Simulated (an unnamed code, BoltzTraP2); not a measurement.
## FeAs2 (Lollingite): deformation potentials from strained cells: cost of one run

unnamed code; DFT LDA, scalar-relativistic, plane waves, PAW. The cell holds 6 atoms.

Input file input.yaml:

```yaml
crystal:
  lattice:
    - [5.3012, 0.0, 0.0]
    - [0.0, 5.9858, 0.0]
    - [0.0, 0.0, 2.8822]
  atoms:
    - { symbol: Fe, position: [0.0, 0.0, 0.0] }
    - { symbol: Fe, position: [0.5, 0.5, 0.5] }
    - { symbol: As, position: [0.1763, 0.3624, 0.0] }
    - { symbol: As, position: [0.8237, 0.6376, 0.0] }
    - { symbol: As, position: [0.6763, 0.1376, 0.5] }
    - { symbol: As, position: [0.3237, 0.8624, 0.5] }
kpoints:
  mp_grid: { grid: [8, 6, 12] }
hamiltonian:
  xc: lda
scf:
  occupations: { method: gaussian, width: 0.01 }
output:
  forces: true
  stress: true
  eigenvalues: true
  populations: true
  write_density: true
  write_potential: true
  elf: true
  volumetric_format: npy
relax:
  adjacent_minimum: "off"
  f_tol: 0.001
  max_steps: 60
```

Run with:

```bash
$ dft run input.yaml --threads 4 --pin off --max-ram 16384MiB --backend cpu --events-out ev --progress --plain --runs-dir out
```

The cutoff in use is 420 eV. For reference, a run of the same kind (6 atoms, 96 k-points, 55 bands and 1,773 plane waves; 20 SCF cycles) took 28 s and 0.66 GiB on the same hardware.

Q: Estimate wall time and peak memory on 4 threads of Arm Neoverse V1, shared host.

A cutoff of 420 eV is a sphere of radius 10.5 Å⁻¹, so a cell of 91 Å³ holds about V·G³/6π² = 1,787 plane waves. At two electrons a band, the 92 electrons need 46 bands, and 10 more are carried. Symmetry cuts the 8×6×12 mesh from 576 to 140 points. The run has 140 k-points, 56 bands and 1,781 plane waves. Taking the work of a cycle as k-points × spins × bands × plane waves, that is 1.5 times the reference, or 41 s at the reference's 20 cycles. The run needed 32 SCF cycles over 5 ionic steps, which makes it about 66 s. One copy of the wavefunctions takes 0.21 GiB at 16 bytes a coefficient, against 0.14 GiB in the reference; grids, projectors and work arrays come on top. Measured: about 63 s, with a peak of 0.8 GiB. The estimate holds within 25 %.

[Launcher and loader lines and one remark on files are left out of these logs.]

[Logs are printed without paths, hosts, clocks, repeated set-up lines and the standing remarks that a program may print on its own settings, such as how far it seeks lower states.]

[Hosts, paths, dates, database ids (printed as entryN), source tags and the programs' standing remarks are cut or masked in the printed files.]
